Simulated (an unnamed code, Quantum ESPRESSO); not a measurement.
# RbCdF3 (Pm-3m): Raman and infrared activity, part 2 of 3

Aim: Raman and infrared lines of RbCdF3 (Pm-3m).

Quantum ESPRESSO 8.0 development, patched; DFT LDA, scalar-relativistic, plane waves, PseudoDojo norm-conserving pseudopotentials.

So far. Step 2 (A probe with smearing): A gap of 2.9 eV opens on this mesh, so the crystal is taken as an insulator; the start stands at -4.4 GPa. Step 4 (Self-consistent run for the response): The cell stands at -0.14 GPa, close enough for phonons. The relaxed cell has a = 4.326 Å (conventional setting).

## Step 5: Zone-centre response

At q = 0 one unit cell holds all displacements; symmetry groups them into irreducible representations that are solved one by one. The response to a field gives ε∞ and the Born charges, which polar modes need. Third-order response adds the Raman tensors.

The input, ph.in:

```
phonons
&inputph
   prefix = 'x'
   outdir = './tmp'
   fildyn = 'g.dyn'
   tr2_ph = 1.0d-18
   epsil = .true.
   lraman = .true.
   elop = .true.
/
0.000000000 0.000000000 0.000000000
```

Command:

```
OMP_NUM_THREADS=1 mpirun -n 8 ph.x -nk 8 -in ph.in > ph.out
```

Log:

```text
[banners, grids, parts of the stress and lines that vanish by symmetry left out]
[banner, memory and clock lines left out]
Program PHONON v.8.0dev

[...]
(   1q-points):
[...]
Exchange-correlation= PW
                           (   1   4   0   0   0   0   0)
[...]
kinetic-energy cut-off    =      94.0000  Ry
     charge density cut-off    =     376.0000  Ry
     convergence threshold     =      1.0E-18
[...]
Exchange-correlation= PW
                           (   1   4   0   0   0   0   0)
[...]
q = (   0.0000000   0.0000000   0.0000000 )
     49 Sym.Ops. (with q -> -q+G )
     G cutoff =  636.6286  (  67283 G-vectors)     FFT grid: ( 54, 54, 54)
     number of k points=    10
[...]
Mode symmetry, O_h (m-3m)  point group:
[...]
Dielectric constant
[...]
End of electric fields calculation
          Dielectric constant in cartesian axis
          (       2.525442392       0.000000000       0.000000000 )
          (       0.000000000       2.525442392       0.000000000 )
          (       0.000000000       0.000000000       2.525442392 )
          Effective charges (d Force / dE) in cartesian axis without acoustic sum rule applied (asr)
           atom    1  Rb    Mean Z*:        1.24712
      Ex  (        1.24712        0.00000        0.00000 )
      Ey  (        0.00000        1.24712        0.00000 )
      Ez  (        0.00000        0.00000        1.24712 )
           atom    2  Cd    Mean Z*:        2.34983
      Ex  (        2.34983        0.00000        0.00000 )
      Ey  (        0.00000        2.34983        0.00000 )
      Ez  (        0.00000        0.00000        2.34983 )
           atom    3  F     Mean Z*:       -1.19916
      Ex  (       -1.75038        0.00000        0.00000 )
      Ey  (        0.00000       -0.92355        0.00000 )
      Ez  (        0.00000        0.00000       -0.92355 )
           atom    4  F     Mean Z*:       -1.19916
      Ex  (       -0.92355        0.00000        0.00000 )
      Ey  (        0.00000       -1.75038        0.00000 )
      Ez  (        0.00000        0.00000       -0.92355 )
           atom    5  F     Mean Z*:       -1.19916
      Ex  (       -0.92355        0.00000        0.00000 )
      Ey  (        0.00000       -0.92355        0.00000 )
      Ez  (        0.00000        0.00000       -1.75038 )
          Effective charges Sum: Mean:       -0.00052
[...]
Effective charges (d Force / dE) in cartesian axis with asr applied:
           atom    1  Rb    Mean Z*:        1.24723
[...]
atom    2  Cd    Mean Z*:        2.34994
[...]
atom    3  F     Mean Z*:       -1.19906
[...]
atom    4  F     Mean Z*:       -1.19906
[...]
atom    5  F     Mean Z*:       -1.19906
[...]
Dielectric constant from finite-differences
          (       2.525554460       0.000000000       0.000000000 )
          (       0.000000000       2.525554460       0.000000000 )
          (       0.000000000       0.000000000       2.525554460 )
[...]
(       0.000000000       0.000000000       0.000000000 )
          (       0.000000000       0.000000000       0.000000000 )
          (       0.000000000      -0.000000000       0.000000000 )
          (       0.000000000       0.000000000      -0.000000000 )
          (       0.000000000       0.000000000       0.000000000 )
          (      -0.000000000       0.000000000       0.000000000 )
          (       0.000000000       0.000000000       0.000000000 )
          (      -0.000000000       0.000000000       0.000000000 )
[...]
(       0.000000000       0.000000000       0.000000000 )
          (       0.000000000       0.000000000       0.000000000 )
          (       0.000000000       0.000000000       0.000000000 )
          (       0.000000000       0.000000000       0.000000000 )
          (       0.000000000       0.000000000       0.000000000 )
[...]
Representation #   1 modes #   1   2   3
[...]
End of self-consistent calculation
     Convergence has been achieved
     Representation #   2 modes #   4   5   6
[...]
End of self-consistent calculation
     Convergence has been achieved
     Representation #   3 modes #   7   8   9
[...]
End of self-consistent calculation
     Convergence has been achieved
     Representation #   4 modes #  10  11  12
[...]
End of self-consistent calculation
     Convergence has been achieved
     Representation #   5 modes #  13  14  15
[...]
End of self-consistent calculation
     Convergence has been achieved
[...]
Dielectric constant in cartesian axis
          (       2.525442392       0.000000000       0.000000000 )
          (       0.000000000       2.525442392       0.000000000 )
          (       0.000000000       0.000000000       2.525442392 )
          Effective charges (d Force / dE) in cartesian axis without acoustic sum rule applied (asr)
           atom    1  Rb    Mean Z*:        1.24712
      Ex  (        1.24712        0.00000        0.00000 )
      Ey  (        0.00000        1.24712        0.00000 )
      Ez  (        0.00000        0.00000        1.24712 )
           atom    2  Cd    Mean Z*:        2.34983
      Ex  (        2.34983        0.00000        0.00000 )
      Ey  (        0.00000        2.34983        0.00000 )
      Ez  (        0.00000        0.00000        2.34983 )
           atom    3  F     Mean Z*:       -1.19916
      Ex  (       -1.75038        0.00000        0.00000 )
      Ey  (        0.00000       -0.92355        0.00000 )
      Ez  (        0.00000        0.00000       -0.92355 )
           atom    4  F     Mean Z*:       -1.19916
      Ex  (       -0.92355        0.00000        0.00000 )
      Ey  (        0.00000       -1.75038        0.00000 )
      Ez  (        0.00000        0.00000       -0.92355 )
           atom    5  F     Mean Z*:       -1.19916
      Ex  (       -0.92355        0.00000        0.00000 )
      Ey  (        0.00000       -0.92355        0.00000 )
      Ez  (        0.00000        0.00000       -1.75038 )
          Effective charges Sum: Mean:       -0.00052
[...]
Effective charges (d Force / dE) in cartesian axis with asr applied:
           atom    1  Rb    Mean Z*:        1.24723
[...]
atom    2  Cd    Mean Z*:        2.34994
[...]
atom    3  F     Mean Z*:       -1.19906
[...]
atom    4  F     Mean Z*:       -1.19906
[...]
atom    5  F     Mean Z*:       -1.19906
[...]
q = (    0.000000000   0.000000000   0.000000000 )
[...]
freq (    1) =      -0.036088 [THz] =      -1.203761 [cm-1]
     freq (    2) =      -0.036088 [THz] =      -1.203761 [cm-1]
     freq (    3) =      -0.036088 [THz] =      -1.203761 [cm-1]
     freq (    4) =       1.777180 [THz] =      59.280356 [cm-1]
     freq (    5) =       1.777180 [THz] =      59.280356 [cm-1]
     freq (    6) =       1.777180 [THz] =      59.280356 [cm-1]
     freq (    7) =       1.882342 [THz] =      62.788185 [cm-1]
     freq (    8) =       1.882342 [THz] =      62.788185 [cm-1]
     freq (    9) =       1.882342 [THz] =      62.788185 [cm-1]
     freq (   10) =       3.449375 [THz] =     115.058761 [cm-1]
     freq (   11) =       3.449375 [THz] =     115.058761 [cm-1]
     freq (   12) =       3.449375 [THz] =     115.058761 [cm-1]
     freq (   13) =      13.617126 [THz] =     454.218423 [cm-1]
     freq (   14) =      13.617126 [THz] =     454.218423 [cm-1]
     freq (   15) =      13.617126 [THz] =     454.218423 [cm-1]
[...]
Mode symmetry, O_h (m-3m)  point group:
     freq (   1-   3) =         -1.2  [cm-1]   --> T_1u G_15  G_4- I
     freq (   4-   6) =         59.3  [cm-1]   --> T_1u G_15  G_4- I
     freq (   7-   9) =         62.8  [cm-1]   --> T_2u G_25  G_5-
     freq (  10-  12) =        115.1  [cm-1]   --> T_1u G_15  G_4- I
     freq (  13-  15) =        454.2  [cm-1]   --> T_1u G_15  G_4- I
```

Read from the output:

```
miss of the charge sum rule                                       : 5.30e-4 e
largest acoustic frequency at the zone centre before the sum rule : -1.2 cm⁻¹
highest optical zone-centre mode (no LO-TO term)                  : 454.2 cm⁻¹
lowest optical zone-centre mode                                   : 59.28 cm⁻¹
mean high-frequency dielectric constant                           : 2.525
largest Born charge in size (third of the trace)                  : 2.350 e
```

Born charge (rows field, columns displacement), before the sum rule (e), principal values of the symmetric part by kind of site:

```csv
atom,atoms with these values,low,middle,high,mean
Rb1,1,1.25,1.25,1.25,1.25
Cd2,1,2.35,2.35,2.35,2.35
F3,3,-1.75,-0.92,-0.92,-1.20
```

In full for F3:

```
-1.75  0.00  0.00
 0.00 -0.92  0.00
 0.00  0.00 -0.92
```

High-frequency dielectric tensor:

```
2.53 0.00 0.00
0.00 2.53 0.00
0.00 0.00 2.53
```

The acoustic modes at Γ come out as far as 1.2 cm⁻¹ from zero, where they should vanish, a small numerical error; the Born charges miss their sum rule by 5.3e-4 e, which is good.

## Step 6: Zone-centre analysis

A rigid shift of the crystal must cost nothing, but grids and finite bases break this; the acoustic sum rule is imposed before the matrix is diagonalised again. With Born charges the intensities follow, and the static dielectric tensor.

The input, dynmat.in:

```
&input
   fildyn = 'g.dyn'
   asr = 'simple'
   fileig = 'dynmat.eig'
   lperm = .true.
/
```

Command:

```
dynmat.x -in dynmat.in > dynmat.out
```

Log:

```text
[banner, memory and clock lines left out]
Program DYNMAT v.8.0dev

     Reading Dynamical Matrix from file g.dyn
     ...Force constants read
     ...epsilon and Z* read
     ...Raman cross sections read
     A direction for q was not specified:TO-LO splitting will be absent

     Polarizability (A^3 units)
     multiply by 0.662919 for Clausius-Mossotti correction (not under assume_isolated = 'mt')
         9.830517    0.000000    0.000000
         0.000000    9.830517    0.000000
         0.000000    0.000000    9.830517

     IR activities are in (D/A)^2/amu units

# mode   [cm-1]    [THz]      IR
    1     -0.00   -0.0000    0.0000
    2     -0.00   -0.0000    0.0000
    3      0.00    0.0000    0.0000
    4     59.29    1.7774    1.5460
    5     59.29    1.7774    1.5460
    6     59.29    1.7774    1.5460
    7     62.81    1.8831    0.0000
    8     62.81    1.8831    0.0000
    9     62.81    1.8831    0.0000
   10    115.07    3.4497    1.7903
   11    115.07    3.4497    1.7903
   12    115.07    3.4497    1.7903
   13    454.22   13.6173    4.0083
   14    454.22   13.6173    4.0083
   15    454.22   13.6173    4.0083

Electronic dielectric permittivity tensor (relative, adimensional)
         2.525442    0.000000    0.000000
         0.000000    2.525442    0.000000
         0.000000    0.000000    2.525442

 ... with zone-center polar mode contributions
        18.181393   -0.000000    0.000000
        -0.000000   18.181393    0.000000
         0.000000    0.000000   18.181393

[end of the log left out, with the tail of the file of modes that dynmat.x writes under the same name]
```

Read from the output:

| Item | Value |
| --- | --- |
| lowest optical zone-centre mode | 59.29 cm⁻¹ |
| mean static dielectric constant | 18.18 |

Unit eigenvectors of the mass-weighted matrix after the sum rule; no LO-TO term. The modes at Γ (shares of kinetic energy by element, %):

| mode | frequency (cm⁻¹) | symmetry | Rb % | Cd % | F % |
| --- | --- | --- | --- | --- | --- |
| 1 | 0.0 | acoustic | 34 | 44 | 22 |
| 2 | 0.0 | acoustic | 34 | 44 | 22 |
| 3 | 0.0 | acoustic | 34 | 44 | 22 |
| 4 | 59.3 | T1u | 61 | 9 | 30 |
| 5 | 59.3 | T1u | 61 | 9 | 30 |
| 6 | 59.3 | T1u | 61 | 9 | 30 |
| 7 | 62.8 | T2u | 0 | 0 | 100 |
| 8 | 62.8 | T2u | 0 | 0 | 100 |
| 9 | 62.8 | T2u | 0 | 0 | 100 |
| 10 | 115.1 | T1u | 6 | 36 | 58 |
| 11 | 115.1 | T1u | 6 | 36 | 58 |
| 12 | 115.1 | T1u | 6 | 36 | 58 |
| 13 | 454.2 | T1u | 0 | 10 | 90 |
| 14 | 454.2 | T1u | 0 | 10 | 90 |
| 15 | 454.2 | T1u | 0 | 10 | 90 |

Displacements in mode 5 (59.3 cm⁻¹), the largest set to 1:
```
Rb1  0.08 -0.22  0.99
Cd2 -0.03  0.08 -0.34
F3  -0.03  0.23 -1.00
F4  -0.08  0.10 -1.00
F5  -0.08  0.23 -0.44
```

Displacements in mode 14 (454.2 cm⁻¹), the largest set to 1:
```
Rb1  0.00  0.00  0.00
Cd2  0.00  0.00 -0.14
F3   0.00  0.00 -0.08
F4   0.00  0.00 -0.08
F5   0.00  0.00  1.00
```

Degenerate modes summed, no LO-TO term. Lines of the infrared spectrum (strongest = 100):

| position (cm⁻¹) | lines merged | label | IR intensity, relative |
| --- | --- | --- | --- |
| 59 | 3 | T1u | 39 |
| 63 | 3 | T2u | 0.0 |
| 115 | 3 | T1u | 45 |
| 454 | 3 | T1u | 100 |

Static dielectric tensor (ions relaxed, fixed cell):

```
18.18  0.00  0.00
 0.00 18.18  0.00
 0.00  0.00 18.18
```

The rule moves no optical mode by more than 0.1 cm⁻¹.

## Step 7: Sum rules set otherwise: a sum rule for molecules or wires on a crystal

This rule also removes rotations, which suits wires and not a crystal; it is tried to see the harm.

The input, dynmat.in:

```
&input
   fildyn = 'g.dyn'
   asr = 'one-dim'
   fileig = 'dynmat.eig'
   lperm = .true.
/
```

Command:

```
dynmat.x -in dynmat.in > dynmat.out
```

Log:

```text
[banner, memory and clock lines left out]
Program DYNMAT v.8.0dev

     Reading Dynamical Matrix from file g.dyn
     ...Force constants read
     ...epsilon and Z* read
     ...Raman cross sections read
asr rotation axis in 1D system=    3
     Acoustic Sum Rule: || Z*(ASR) - Z*(orig)|| =    4.062236E-04
     Acoustic Sum Rule: ||dyn(ASR) - dyn(orig)||=    4.315204E-02
     Message from routine dynmat:
     WARNING: the charges keep any dipole. Ignore the strengths of the modes set to zero; with q typed a rigid rotation may get a frequency
     A direction for q was not specified:TO-LO splitting will be absent

     Polarizability (A^3 units)
     multiply by 0.662919 for Clausius-Mossotti correction (not under assume_isolated = 'mt')
         9.830517    0.000000    0.000000
         0.000000    9.830517    0.000000
         0.000000    0.000000    9.830517

     IR activities are in (D/A)^2/amu units

# mode   [cm-1]    [THz]      IR
    1     -0.00   -0.0000    0.0208
    2     -0.00   -0.0000    0.0006
    3     -0.00   -0.0000    0.0016
    4      0.00    0.0000    0.0162
    5     59.29    1.7774    1.5461
    6     59.29    1.7774    1.5461
    7     62.79    1.8823    0.0000
    8     62.79    1.8823    0.0000
    9     69.54    2.0849    1.9639
   10    115.06    3.4493    1.7901
   11    115.06    3.4493    1.7901
   12    117.08    3.5098    1.2495
   13    446.04   13.3719    4.0920
   14    454.22   13.6171    4.0083
   15    454.22   13.6171    4.0083

Electronic dielectric permittivity tensor (relative, adimensional)
         2.525442    0.000000    0.000000
         0.000000    2.525442    0.000000
         0.000000    0.000000    2.525442

 ... with zone-center polar mode contributions
        17.172752    1.010292   -0.000000
         1.010292   17.172752    0.000000
        -0.000000    0.000000   18.183044

[end of the log left out, with the tail of the file of modes that dynmat.x writes under the same name]
```

The program raised no error, yet the settings are not those of a careful run.

The fault: a sum rule for molecules or wires on a crystal; 1 optical mode is projected out to zero frequency, as if it were a rotation, and the static dielectric tensor is spoilt.

For a crystal the rule has to be 'simple' or 'crystal'.

Zone-centre frequencies as printed; negative means imaginary. Modes:

| mode | frequency (cm⁻¹) |
| --- | --- |
| 1 | 0 |
| 2 | 0 |
| 3 | 0 |
| 4 | 0 |
| 5 | 59.29 |
| 6 | 59.29 |
| 7 | 62.79 |
| 8 | 62.79 |
| 9 | 69.54 |
| 10 | 115.1 |
| 11 | 115.1 |
| 12 | 117.1 |
| 13 | 446 |
| 14 | 454.2 |
| 15 | 454.2 |

## Step 8: Sum rules set otherwise (asr no)

Without the rule the raw error of the acoustic modes shows.

The input, dynmat.in:

```
&input
   fildyn = 'g.dyn'
   asr = 'no'
   fileig = 'dynmat.eig'
   lperm = .true.
/
```

Command:

```
dynmat.x -in dynmat.in > dynmat.out
```

Log:

```text
[banner, memory and clock lines left out]
Program DYNMAT v.8.0dev

     Reading Dynamical Matrix from file g.dyn
     ...Force constants read
     ...epsilon and Z* read
     ...Raman cross sections read
     A direction for q was not specified:TO-LO splitting will be absent

     Polarizability (A^3 units)
     multiply by 0.662919 for Clausius-Mossotti correction (not under assume_isolated = 'mt')
         9.830517    0.000000    0.000000
         0.000000    9.830517    0.000000
         0.000000    0.000000    9.830517

     IR activities are in (D/A)^2/amu units

# mode   [cm-1]    [THz]      IR
    1     -1.20   -0.0361    0.0000
    2     -1.20   -0.0361    0.0000
    3     -1.20   -0.0361    0.0000
    4     59.28    1.7772    1.5465
    5     59.28    1.7772    1.5465
    6     59.28    1.7772    1.5465
    7     62.79    1.8823    0.0000
    8     62.79    1.8823    0.0000
    9     62.79    1.8823    0.0000
   10    115.06    3.4494    1.7903
   11    115.06    3.4494    1.7903
   12    115.06    3.4494    1.7903
   13    454.22   13.6171    4.0086
   14    454.22   13.6171    4.0086
   15    454.22   13.6171    4.0086

Electronic dielectric permittivity tensor (relative, adimensional)
         2.525442    0.000000    0.000000
         0.000000    2.525442    0.000000
         0.000000    0.000000    2.525442

 ... with zone-center polar mode contributions
        18.188621   -0.000000   -0.000000
        -0.000000   18.188621   -0.000000
        -0.000000   -0.000000   18.188621

[end of the log left out, with the tail of the file of modes that dynmat.x writes under the same name]
```

Read from the output:

```yaml
lowest_optical_zone_centre_mode: 59.28 cm⁻¹
mean_static_dielectric_constant: 18.19
```

Zone-centre frequencies as printed; negative means imaginary. Modes:

```
mode  frequency (cm⁻¹)
   1              -1.2
   2              -1.2
   3              -1.2
   4             59.28
   5             59.28
   6             59.28
   7             62.79
   8             62.79
   9             62.79
  10             115.1
  11             115.1
  12             115.1
  13             454.2
  14             454.2
  15             454.2
```

Against the first rule no mode moves by more than 1.3 cm⁻¹.

## Step 9: The LO-TO splitting (1 0 0)

A longitudinal polar mode sets up a macroscopic field that stiffens it; the term hangs on the direction from which q goes to zero.

The input, dynmat.in:

```
&input
   fildyn = 'g.dyn'
   asr = 'simple'
   fileig = 'dynmat.eig'
   q(1) = 1.0
   q(2) = 0.0
   q(3) = 0.0
/
```

Command:

```
dynmat.x -in dynmat.in > dynmat.out
```

Log:

```text
[banner, memory and clock lines left out]
Program DYNMAT v.8.0dev

     Reading Dynamical Matrix from file g.dyn
     ...Force constants read
     ...epsilon and Z* read
     ...Raman cross sections read

     Polarizability (A^3 units)
     multiply by 0.662919 for Clausius-Mossotti correction (not under assume_isolated = 'mt')
         9.830517    0.000000    0.000000
         0.000000    9.830517    0.000000
         0.000000    0.000000    9.830517

     IR activities are in (D/A)^2/amu units

# mode   [cm-1]    [THz]      IR
    1     -0.00   -0.0000    0.0000
    2     -0.00   -0.0000    0.0000
    3      0.00    0.0000    0.0000
    4     59.29    1.7774    1.5460
    5     59.29    1.7774    1.5460
    6     62.81    1.8831    0.0000
    7     62.81    1.8831    0.0000
    8     62.81    1.8831    0.0000
    9     85.11    2.5516    0.0571
   10    115.07    3.4497    1.7903
   11    115.07    3.4497    1.7903
   12    193.45    5.7996    2.0225
   13    454.22   13.6173    4.0083
   14    454.22   13.6173    4.0083
   15    504.97   15.1388    5.2650

[end of the log left out, with the tail of the file of modes that dynmat.x writes under the same name]
```

Read from the output:

| Quantity | Value |
| --- | --- |
| highest mode moved by the LO-TO term | 505.0 cm⁻¹ |

Zone-centre frequencies as printed; negative means imaginary. Modes:

| mode | frequency (cm⁻¹) |
| --- | --- |
| 1 | 0 |
| 2 | 0 |
| 3 | 0 |
| 4 | 59.29 |
| 5 | 59.29 |
| 6 | 62.81 |
| 7 | 62.81 |
| 8 | 62.81 |
| 9 | 85.11 |
| 10 | 115.1 |
| 11 | 115.1 |
| 12 | 193.4 |
| 13 | 454.2 |
| 14 | 454.2 |
| 15 | 505 |

The field moves 3 modes; the highest of them now lies at 505 cm⁻¹, where the highest that moved away lay at 454.

[end of part 2 of 3]

[Host names and launcher messages were left out of these logs when they were recorded.]

[Logs are printed without paths, hosts, clocks, repeated set-up lines and the standing remarks that a program may print on its own settings, such as how far it seeks lower states.]

[Hosts, paths, dates, database ids (printed as entryN), source tags and the programs' standing remarks are cut or masked in the printed files.]
